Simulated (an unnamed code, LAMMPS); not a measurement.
**Amorphous 47In2O3-53ZnO (mol %) (65 atoms): from LDA to hybrid functionals**

Aim: see how levels and forces of amorphous 47In2O3-53ZnO (mol %) (65 atoms) change from semilocal to hybrid functionals, and at what cost.

Main program and level: unnamed code; Kohn-Sham DFT, PBE, PAW (set soft_2), plane waves.

### Step 1. Starting point

The cell holds 65 atoms: 18 In, 10 Zn and 37 O. Its edges and angles: a = 9.564 Å, b = 9.564 Å, c = 9.564 Å, α = 90.0°, β = 90.0°, γ = 90.0°. 65 atoms (18 Sc, 10 Zn, 37 O) placed at random at 4.13 g/cm³, melted at 5000 K for 10 ps at fixed volume with the Morse and Coulomb pair potential with partial charges (Pedone, Malavasi, Menziani, Cormack and Segre, J. Phys. Chem. B 110, 11780 (2006)). Quenched from 5000 K to 300 K at 1000 K/ps and fixed volume, held 10 ps at zero pressure, then minimised at fixed cell. Then Sc was replaced by In and the cell scaled by 1.027 (the potential has no terms for the new elements, so the cell is a start for a DFT relaxation).

Limits known from the start: The quench rate of 1000 K/ps is orders of magnitude faster than experiment, which tends to freeze in extra defects. The starting topology of bonds comes from the classical model, and needn't be the one that DFT or experiment would give. Sampling is at Γ alone, for a cell whose shortest periodic width is 10 Å.

### Step 2. The classical run that made the cell

A classical potential makes the cell.

This step: classical MD, Morse and Coulomb pair potential with partial charges (Pedone, Malavasi, Menziani, Cormack and Segre, J. Phys. Chem. B 110, 11780 (2006)) (LAMMPS 22 Jul 2025 - Update 4).

in.lmp

```
# melt-quench of Sc18Zn10O37
units metal
atom_style charge
boundary p p p
region box block 0 9.3798 0 9.3798 0 9.3798
create_box 3 box
mass 1 44.9559   # Sc
mass 2 65.3800   # Zn
mass 3 15.9990   # O
create_atoms 1 random 18 57950 NULL overlap 1.5 maxtry 2000
create_atoms 2 random 10 57957 NULL overlap 1.5 maxtry 2000
create_atoms 3 random 37 57964 NULL overlap 1.5 maxtry 2000
pair_style hybrid/overlay pedone 5.5 coul/long 8.0
pair_coeff * * coul/long
pair_coeff 1 3 pedone 0.000333 3.144445 3.200000 2.6   # Sc-O
pair_coeff 2 3 pedone 0.001221 3.150679 2.851850 1   # Zn-O
pair_coeff 3 3 pedone 0.042395 1.379316 3.618701 22   # O-O
set type 1 charge 1.8
set type 2 charge 1.2
set type 3 charge -1.2
kspace_style pppm 1.0e-4
neigh_modify delay 0 every 1 check yes
thermo_style custom step time temp pe press density
thermo_modify norm yes
timestep 0.002
thermo 100
min_style cg
minimize 1e-4 1e-4 200 2000
reset_timestep 0
velocity all create 5000 57951 mom yes dist gaussian
fix lim all nve/limit 0.05
fix lan all langevin 5000 5000 0.2 57952 zero yes
thermo 500
run 1000 post no
# [... 10 lines left out ...]
thermo 1666
fix md all npt temp 300 300 0.2 iso 0 0 2
run 5000 post no
unfix md
thermo 100
min_style cg
minimize 0 1e-3 2000 20000
write_dump all custom glass.dump id type xs ys zs modify sort id
```

Run with:

```sh
$ lmp -in in.lmp -log none -nocite
```

Numbers of over 12 decimals in the logs are rounded to 6 here.

The program printed:

```text
LAMMPS (22 Jul 2025 - Update 4)
Created orthogonal box = (0 0 0) to (9.3798 9.3798 9.3798)
Created 18 atoms
Created 10 atoms
Created 37 atoms
PPPM initialization ...
  G vector (1/distance) = 0.37947438
  grid = 10 10 10
  estimated relative force accuracy = 5.4087089e-05
   Step          Time           Temp          PotEng         Press         Density
         0   0              0             -0.044496654    1081305.7      4.1349822
        77   0.154          0             -10.212038      7750.7254      4.1349822
Minimization stats:
  Stopping criterion = energy tolerance
[... 37 lines left out ...]
     13328   26.656         314.75679     -10.254548     -7226.7927      4.2044972
     13350   26.7           310.72358     -10.255317     -7174.5886      4.2248673
   Step          Time           Temp          PotEng         Press         Density
     13350   26.7           310.72358     -10.255314     -7171.7768      4.2248673
     13362   26.724         310.72358     -10.293299     -14418.282      4.2248673
Minimization stats:
  Stopping criterion = linesearch alpha is zero
  Energy initial, next-to-last, final =
     -10.2553138730485    -10.29329913227    -10.29329913227
  Force two-norm initial, final = 8.6692424 0.29488629
  Iterations, force evaluations = 12 57
```

Hardware: 1 thread of Intel Xeon Platinum 8375C at 2.90GHz (Ice Lake), shared host.

### Step 3. Plane-wave single point

The first run fixes the reference, at a cutoff of 420 eV.

input.yaml

```yaml
crystal:
  lattice:
    - [9.56425, 0.0, 0.0]
    - [0.0, 9.56425, 0.0]
    - [0.0, 0.0, 9.56425]
  atoms:
    - { symbol: In, position: [0.87174, 0.37276, 0.95883] }
    - { symbol: In, position: [0.20309, 0.63465, 0.56456] }
    - { symbol: In, position: [0.26121, 0.53701, 0.92857] }
    - { symbol: In, position: [0.12684, 0.90958, 0.38472] }
    - { symbol: In, position: [0.97298, 0.69944, 0.90118] }
    - { symbol: In, position: [0.73193, 0.3909, 0.3653] }
    - { symbol: In, position: [0.92256, 0.96555, 0.08243] }
    - { symbol: In, position: [0.44367, 0.20415, 0.88692] }
    - { symbol: In, position: [0.61399, 0.55565, 0.05285] }
    - { symbol: In, position: [0.91789, 0.09476, 0.76661] }
    - { symbol: In, position: [0.64796, 0.91969, 0.80441] }
    - { symbol: In, position: [0.17441, 0.21368, 0.09574] }
    - { symbol: In, position: [0.42368, 0.42003, 0.57185] }
    - { symbol: In, position: [0.01673, 0.56691, 0.22733] }
    - { symbol: In, position: [0.7504, 0.74026, 0.43737] }
    - { symbol: In, position: [0.10177, 0.24651, 0.43967] }
    - { symbol: In, position: [0.7516, 0.05981, 0.41889] }
    - { symbol: In, position: [0.44085, 0.05694, 0.29858] }
    - { symbol: Zn, position: [0.65928, 0.25649, 0.70747] }
    - { symbol: Zn, position: [0.36833, 0.84883, 0.97491] }
    - { symbol: Zn, position: [0.6096, 0.83727, 0.16648] }
    - { symbol: Zn, position: [0.11627, 0.32148, 0.73523] }
    - { symbol: Zn, position: [0.35356, 0.6698, 0.26181] }
    - { symbol: Zn, position: [0.59651, 0.58051, 0.76756] }
    - { symbol: Zn, position: [0.8645, 0.50266, 0.63276] }
    - { symbol: Zn, position: [0.63808, 0.19388, 0.11866] }
    - { symbol: Zn, position: [0.46636, 0.78631, 0.54288] }
    - { symbol: Zn, position: [0.3025, 0.04748, 0.63958] }
    - { symbol: O, position: [0.26549, 0.09998, 0.41616] }
    - { symbol: O, position: [0.8841, 0.23521, 0.41821] }
    - { symbol: O, position: [0.41016, 0.60254, 0.45238] }
    - { symbol: O, position: [0.58083, 0.91169, 0.41204] }
    - { symbol: O, position: [0.87577, 0.90364, 0.86913] }
    - { symbol: O, position: [0.87633, 0.55348, 0.41732] }
    - { symbol: O, position: [0.66098, 0.13413, 0.90999] }
    - { symbol: O, position: [0.90675, 0.89738, 0.43135] }
    - { symbol: O, position: [0.3958, 0.55087, 0.09786] }
    - { symbol: O, position: [0.97508, 0.17054, 0.97825] }
    - { symbol: O, position: [0.64917, 0.74826, 0.64523] }
    - { symbol: O, position: [0.36959, 0.57184, 0.73448] }
    - { symbol: O, position: [0.57806, 0.77117, 0.96385] }
    - { symbol: O, position: [0.44512, 0.2255, 0.66376] }
    - { symbol: O, position: [0.19137, 0.74889, 0.93458] }
    - { symbol: O, position: [0.78408, 0.56832, 0.88733] }
    - { symbol: O, position: [0.93019, 0.74749, 0.1215] }
    - { symbol: O, position: [0.10055, 0.12811, 0.65336] }
    - { symbol: O, position: [0.65412, 0.65269, 0.25398] }
    - { symbol: O, position: [0.59276, 0.21548, 0.34522] }
    - { symbol: O, position: [0.09571, 0.02849, 0.19834] }
    - { symbol: O, position: [0.02676, 0.61965, 0.69752] }
    - { symbol: O, position: [0.74509, 0.38206, 0.13874] }
    - { symbol: O, position: [0.24436, 0.30933, 0.90024] }
    - { symbol: O, position: [0.11341, 0.3596, 0.25004] }
    - { symbol: O, position: [0.19747, 0.40551, 0.5593] }
    - { symbol: O, position: [0.39837, 0.868, 0.18888] }
    - { symbol: O, position: [0.65246, 0.43428, 0.57979] }
    - { symbol: O, position: [0.04575, 0.50196, 0.00366] }
    - { symbol: O, position: [0.42037, 0.98475, 0.81965] }
    - { symbol: O, position: [0.1542, 0.69167, 0.34287] }
    - { symbol: O, position: [0.55896, 0.40089, 0.88752] }
    - { symbol: O, position: [0.73326, 0.01155, 0.18424] }
    - { symbol: O, position: [0.73653, 0.06604, 0.64337] }
    - { symbol: O, position: [0.40506, 0.16538, 0.10526] }
    - { symbol: O, position: [0.89521, 0.32161, 0.74526] }
    - { symbol: O, position: [0.26558, 0.8493, 0.55935] }
kpoints:
  mp_grid: { grid: [1, 1, 1] }
hamiltonian:
  xc: pbe
scf:
  occupations: { method: fermi_dirac, width: 0.025 }
output:
  forces: true
  stress: true
  populations: true
  dos:
    method: { smearing: { sigma: 0.08 } }
    de: 0.1
    projected: { site_lists: { In: [In], O: [O], Zn: [Zn] } }
  eigenvalues: true
  write_density: true
  write_potential: true
  volumetric_format: npy
```

Run with:

```sh
$ dft run input.yaml --threads 4 --pin off --max-ram 8192MiB --backend cpu --events-out ev --progress --plain --runs-dir out
```

The program printed:

```text
Engine: dft, x86_64-unknown-linux-gnu
Pseudopotentials: kind: paw
Pseudopotential: In, paw, valence charge 13, recommended cutoff 420 eV (normal), In.paw
Pseudopotential: Zn, paw, valence charge 12, recommended cutoff 420 eV (normal), Zn.paw
Pseudopotential: O, paw, valence charge 6, recommended cutoff 420 eV (normal), O.paw
[... 5 lines on functional and potentials left out ...]
Crystal: 65 atoms, lattice volume = 874.889 Å³
Basis set: ecut = 420 eV, 17071 PW (Γ), exchange–correlation on 128×128×128 points (8 copies of the dense FFT grid, shifted against one another)
Bands: 353, of which v1, the nominal top of the filled ones, is band 288 counted from 1 (287 counted from 0)
Symmetry: 1 space group operations
Space group: P1 (ITA 1), of the structure as read, at distance tolerance 9.6e-5 Å
k-points: 1
[... 7 lines on functional and potentials left out ...]
Initial density: superposition of atomic densities (neutral atoms: chi_scale 0, normalization atom), corrected by the library's trained network
Initial wavefunctions: pseudopotential atomic-orbital guess
Functional: x = pbe(κ = 0.804, μ = 0.219515), c = pbe(β = 0.066725)
SCF iter   1: F=—  HF=-154939.526195 eV  |F-HF|=—  |Δ(HF+E_count)|=         —  Δρ=3.84e-3  dr2=1.25e-1  ethr=1.77e-3  ⟨swp⟩=6.0  Hψ=1365  notcnv=0  defer=8
preconditioner: auto → LDOS  [insulator: Δε(μ)=0.140 eV  Ē_g=14.557 eV  σ=0.025 eV  W_gap=0.89  n_scr=250 (ndim 8)  ℏωp=30.1 eV  f_vac=0.068  D(μ)=8.65/eV (n_scr^D=32)  ε∞_Penn≈5.3  β→1.0]
SCF iter   2: F=—  HF=-154939.531075 eV  |F-HF|=—  |Δ(HF+E_count)|=   4.88e-3  Δρ=2.58e-3  dr2=5.48e-2  ethr=2.17e-5  ⟨swp⟩=2.0  Hψ=700  notcnv=0  defer=58
SCF iter   3: F=—  HF=-154939.523230 eV  |F-HF|=—  |Δ(HF+E_count)|=   7.85e-3  Δρ=1.27e-3  dr2=1.52e-2  ethr=9.52e-6  ⟨swp⟩=2.0  Hψ=587  notcnv=0  defer=58
SCF iter   4: F=—  HF=-154939.521605 eV  |F-HF|=—  |Δ(HF+E_count)|=   1.62e-3  Δρ=6.01e-4  dr2=4.10e-3  ethr=2.63e-6  ⟨swp⟩=2.0  Hψ=566  notcnv=0  defer=58
SCF iter   5: F=—  HF=-154939.521520 eV  |F-HF|=—  |Δ(HF+E_count)|=   8.54e-5  Δρ=2.97e-4  dr2=9.96e-4  ethr=7.11e-7  ⟨swp⟩=2.0  Hψ=456  notcnv=0  defer=58
SCF iter   6: F=—  HF=-154939.521588 eV  |F-HF|=—  |Δ(HF+E_count)|=   6.84e-5  Δρ=1.18e-4  dr2=1.43e-4  ethr=1.73e-7  ⟨swp⟩=2.0  Hψ=456  notcnv=0  defer=58
SCF iter   7: F=—  HF=-154939.521597 eV  |F-HF|=—  |Δ(HF+E_count)|=   8.87e-6  Δρ=4.18e-5  dr2=1.81e-5  ethr=2.48e-8  ⟨swp⟩=2.0  Hψ=455  notcnv=0  defer=58
SCF iter   8: F=—  HF=-154939.523008 eV  |F-HF|=—  |Δ(HF+E_count)|=   1.41e-3  Δρ=1.99e-5  dr2=3.77e-6  ethr=3.14e-9  ⟨swp⟩=2.0  Hψ=583  notcnv=0  defer=58
SCF iter   9: F=—  HF=-154939.523008 eV  |F-HF|=—  |Δ(HF+E_count)|=   3.33e-7  Δρ=9.24e-6  dr2=8.16e-7  ethr=6.55e-10  ⟨swp⟩=2.0  Hψ=580  notcnv=0  defer=58
SCF iter  10: F=—  HF=-154939.523008 eV  |F-HF|=—  |Δ(HF+E_count)|=   2.92e-8  Δρ=5.22e-6  dr2=2.60e-7  ethr=1.42e-10  ⟨swp⟩=2.0  Hψ=580  notcnv=0  defer=58
SCF iter  11: F=—  HF=-154939.523008 eV  |F-HF|=—  |Δ(HF+E_count)|=   8.44e-9  Δρ=3.18e-6  dr2=1.01e-7  ethr=1.74e-11  ⟨swp⟩=15.0  Hψ=2604  notcnv=0
SCF iter  12: F=-154939.523008 eV  HF=-154939.523008 eV  |F-HF|=2.99e-8  |Δ(HF+E_count)|=  5.82e-10  Δρ=1.92e-6  dr2=3.80e-8  ethr=1.74e-11  ⟨swp⟩=7.0  Hψ=1962  notcnv=0
SCF 1 converged in 12 iterations: F = -154939.523008 eV  dr2 = 3.80e-8
  greatest PAW one-centre occupation: 0.991 electrons in one spin orbital (limit 2), on the Zn atom at site 27 (counted from 0), in its partial waves of l = 2
SCF converged after 12 iterations
Free energy (F): -154939.523008 eV
Harris-Foulkes:  -154939.523008 eV  (|F-HF|=2.99e-8)
Internal energy: -154939.506059 eV  (E = F + TS)
E sigma→0 (E₀):  -154939.514533 eV
Entropy (-TS):   -0.016949 eV (-0.261 meV/atom)
Fermi energy:    7.895318 eV
--- Per-component energies (eV) ---
  E_band       = -138.271489
  E_kinetic    = 12168.621284
  E_local      = -51797.359319  (includes V_loc(G=0)·N_el)
  E_nonlocal   = 14656.433011
  E_hartree    = 20775.115289
  E_xc         = -7926.834284
  E_vxc        = -5732.809791  (∫ρ·V_xc dr)
  E_paw        = -99063.928764  (= ΣΔE_a)
  E_vpaw       = -10983.470975  (= ΣTr[D̂ρ^β])
  E_aug_tail   = 0.085595  (compensation charges beyond the density's cutoff)
  E_ewald      = -43751.638871
  E_smearing   = -0.016949  (= −TS)
  E_closure    = 0.000000  (closes the sum)
  Σ components = -154939.523008   (vs F -154939.523008, Δ=0.00e0)
--- Forces (eV/Å), atoms counted from 1 ---
  atom   1  In    -0.01172756    -0.20662992     0.04976263
  atom   2  In    -0.67414542    -0.00002905     0.78301918
  atom   3  In     0.56837206     0.30606586    -0.05026068
  atom   4  In    -0.36604678     0.07308522    -0.53619573
  atom   5  In     0.07804555    -0.01915544    -0.03279812
  atom   6  In     0.14544091    -0.04284109    -0.13738158
  atom   7  In    -0.15321875     0.15787889     0.69127322
  atom   8  In    -0.13252040     0.08485961     0.28021303
  atom   9  In    -0.28175705    -0.22558527     0.20453090
  atom  10  In     0.40845425    -0.31040599    -0.17544297
  atom  11  In    -0.40374021     0.18398107     0.38807590
  atom  12  In    -0.17319341     0.16223309     0.15413811
  atom  13  In     0.08461880    -0.42275254     0.30772543
  atom  14  In    -0.03034273     0.05158994    -0.47941215
[...]
atom  64  O      0.19338237     0.48109230    -0.57233004
  atom  65  O      0.32881659     0.48549183     0.10946777
  max |Σ_I F_I| component: 2.95e-5 eV/Å
--- Stress (GPa, compression-positive) ---
        0.290056      -0.413386       0.244311
       -0.413386       1.341005       0.629033
        0.244310       0.629033       0.693916
  P = ⅓ Tr σ = 0.7750 GPa (7.750 kbar)
--- Band table (eV) ---
  k-point 0: bands = ["-10.4290", "-10.2072", "-10.1395", "-10.0821", [... 337 levels ...], "16.5030", "16.5415", "16.6078", "16.7375", "16.8166", "16.8958", "16.9851", "17.0265", "17.1028", "17.1529", "17.3188", "17.3524"]
--- Löwdin populations: 65 sites ---
  site symbol       q [e]
     0     In     11.9294
     1     In     11.9066
     2     In     11.9294
[...]
64      O      6.9265
  spilling = 0.004919 (of n_electrons = 576.000000)
```

It took 13 s on 4 threads of Intel Xeon Platinum 8375C at 2.90GHz (Ice Lake), shared host; peak memory 1.4 GiB; 41 s of CPU time.

The run gave:

- free energy: -154939.5230 eV
- free energy per atom: -2383.6850 eV/atom
- SCF cycles: 12
- pressure: 0.775 GPa
- r.m.s. force component: 0.3016 eV/Å
- longest force: 1.033 eV/Å
- Fermi energy: 7.895 eV
- gap (highest filled to lowest empty level): 0.1629 eV
- levels partly filled by over 2 per cent: 2
- spilling of the projection: 0.004919

The r.m.s. force component of 0.30 eV/Å and the pressure of 0.77 GPa set the scale for the differences below.

(Continued in part 2 of 4.)

[Logs are printed without paths, hosts, clocks, repeated set-up lines and the standing remarks that a program may print on its own settings, such as how far it seeks lower states.]

[Hosts, paths, dates, database ids (printed as entryN), source tags and the programs' standing remarks are cut or masked in the printed files.]
